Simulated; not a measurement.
# RbBr (Fm-3m): heat capacity C_V against temperature, fitted and tested on a withheld row

The database entry behind the starting cell differs from later determinations by our own check (about 0.5 % short), so it need not match the best structure at ambient conditions.

System: RbBr (Fm-3m), 1 Rb and 1 Br in the cell. Cell as run: a = 4.716, b = 4.716, c = 4.716 Å, angles 60.0, 60.0, 60.0°, 2 atoms. From the study “Lattice dynamics of RbBr (Fm-3m)”.

Method: DFT LDA, scalar-relativistic, plane waves, PAW; PAW set soft_1. Settings shared by all rows: cutoff 420 eV, 8×8×8 k-mesh, 4×4×4 q-mesh, fixed occupations, PAW set soft 1. Without the field, the optical modes at Γ form one degenerate level at 99 cm⁻¹. With the macroscopic field of the longitudinal modes the top of the zone-centre spectrum lies at 132 cm⁻¹, against 99 cm⁻¹ without it. These are harmonic frequencies at zero temperature: anharmonic shifts, linewidths and thermal expansion are left out.

Harmonic thermodynamic functions per atom, from the density of states. Interpolated from a 4×4×4 q mesh.

Results; the value marked ? is withheld:

```
temperature (K)  heat capacity C_V (J/mol-atom/K)
              0                              0.00
             50                             16.78
            100                             22.38
            200                             24.26
            300                                 ?
            400                             24.77
            500                             24.83
            600                             24.86
            700                             24.88
            800                             24.90
            900                             24.91
           1000                             24.91
```

Q: Choose a law, fit it, and give the withheld heat capacity C_V (temperature = 300 K).

**Law.** At high temperature the harmonic heat capacity approaches 3R as C_V = 3R (1 − Θ²/20T² + b/T⁴), a parabola in 1/T², with Θ the second-moment Debye temperature. Only rows above 0.85 × 3R are used. In symbols, C_V = c0 + c1 w + c2 w², w = 10⁴/T², with heat capacity C_V in J/mol-atom/K.

**Fit.** Least squares on 9 rows gives c0 = 24.9402, c1 = -2.7726 and c2 = 0.21241.

```
temperature (K)         w  computed     fit  computed − fit
            100         1     22.38  22.380           0.000
            200      0.25     24.26  24.260           0.000
            400    0.0625     24.77  24.768           0.002
            500      0.04     24.83  24.830           0.000
            600  0.027778     24.86  24.863          -0.003
            700  0.020408     24.88  24.884          -0.004
            800  0.015625     24.90  24.897           0.003
            900  0.012346     24.91  24.906           0.004
           1000      0.01     24.91  24.912          -0.002
```

The intercept, 24.94, stands against 3R = 24.94 J/(mol K). From the linear term, Θ = √(−20 × 10⁴ c1 / c0) = 149 K.

**Prediction.** At temperature = 300 K, w = 0.11111, so the law predicts 24.635 J/mol-atom/K. The computed value is 24.63 J/mol-atom/K, within one unit of its last digit of the prediction. The row lies between fitted rows, so this is an interpolation. The miss is of the size of the rounding of the printed values.

The run (DFPT phonons, LDA, RbBr, 2 atoms, k-mesh 8×8×8, cutoff 420 eV, q-mesh 4×4×4) took 94 s on 4 threads of Arm Neoverse V1, shared host.

[Logs are printed without paths, hosts, clocks, repeated set-up lines and the standing remarks that a program may print on its own settings, such as how far it seeks lower states.]

[Hosts, paths, dates, database ids (printed as entryN), source tags and the programs' standing remarks are cut or masked in the printed files.]
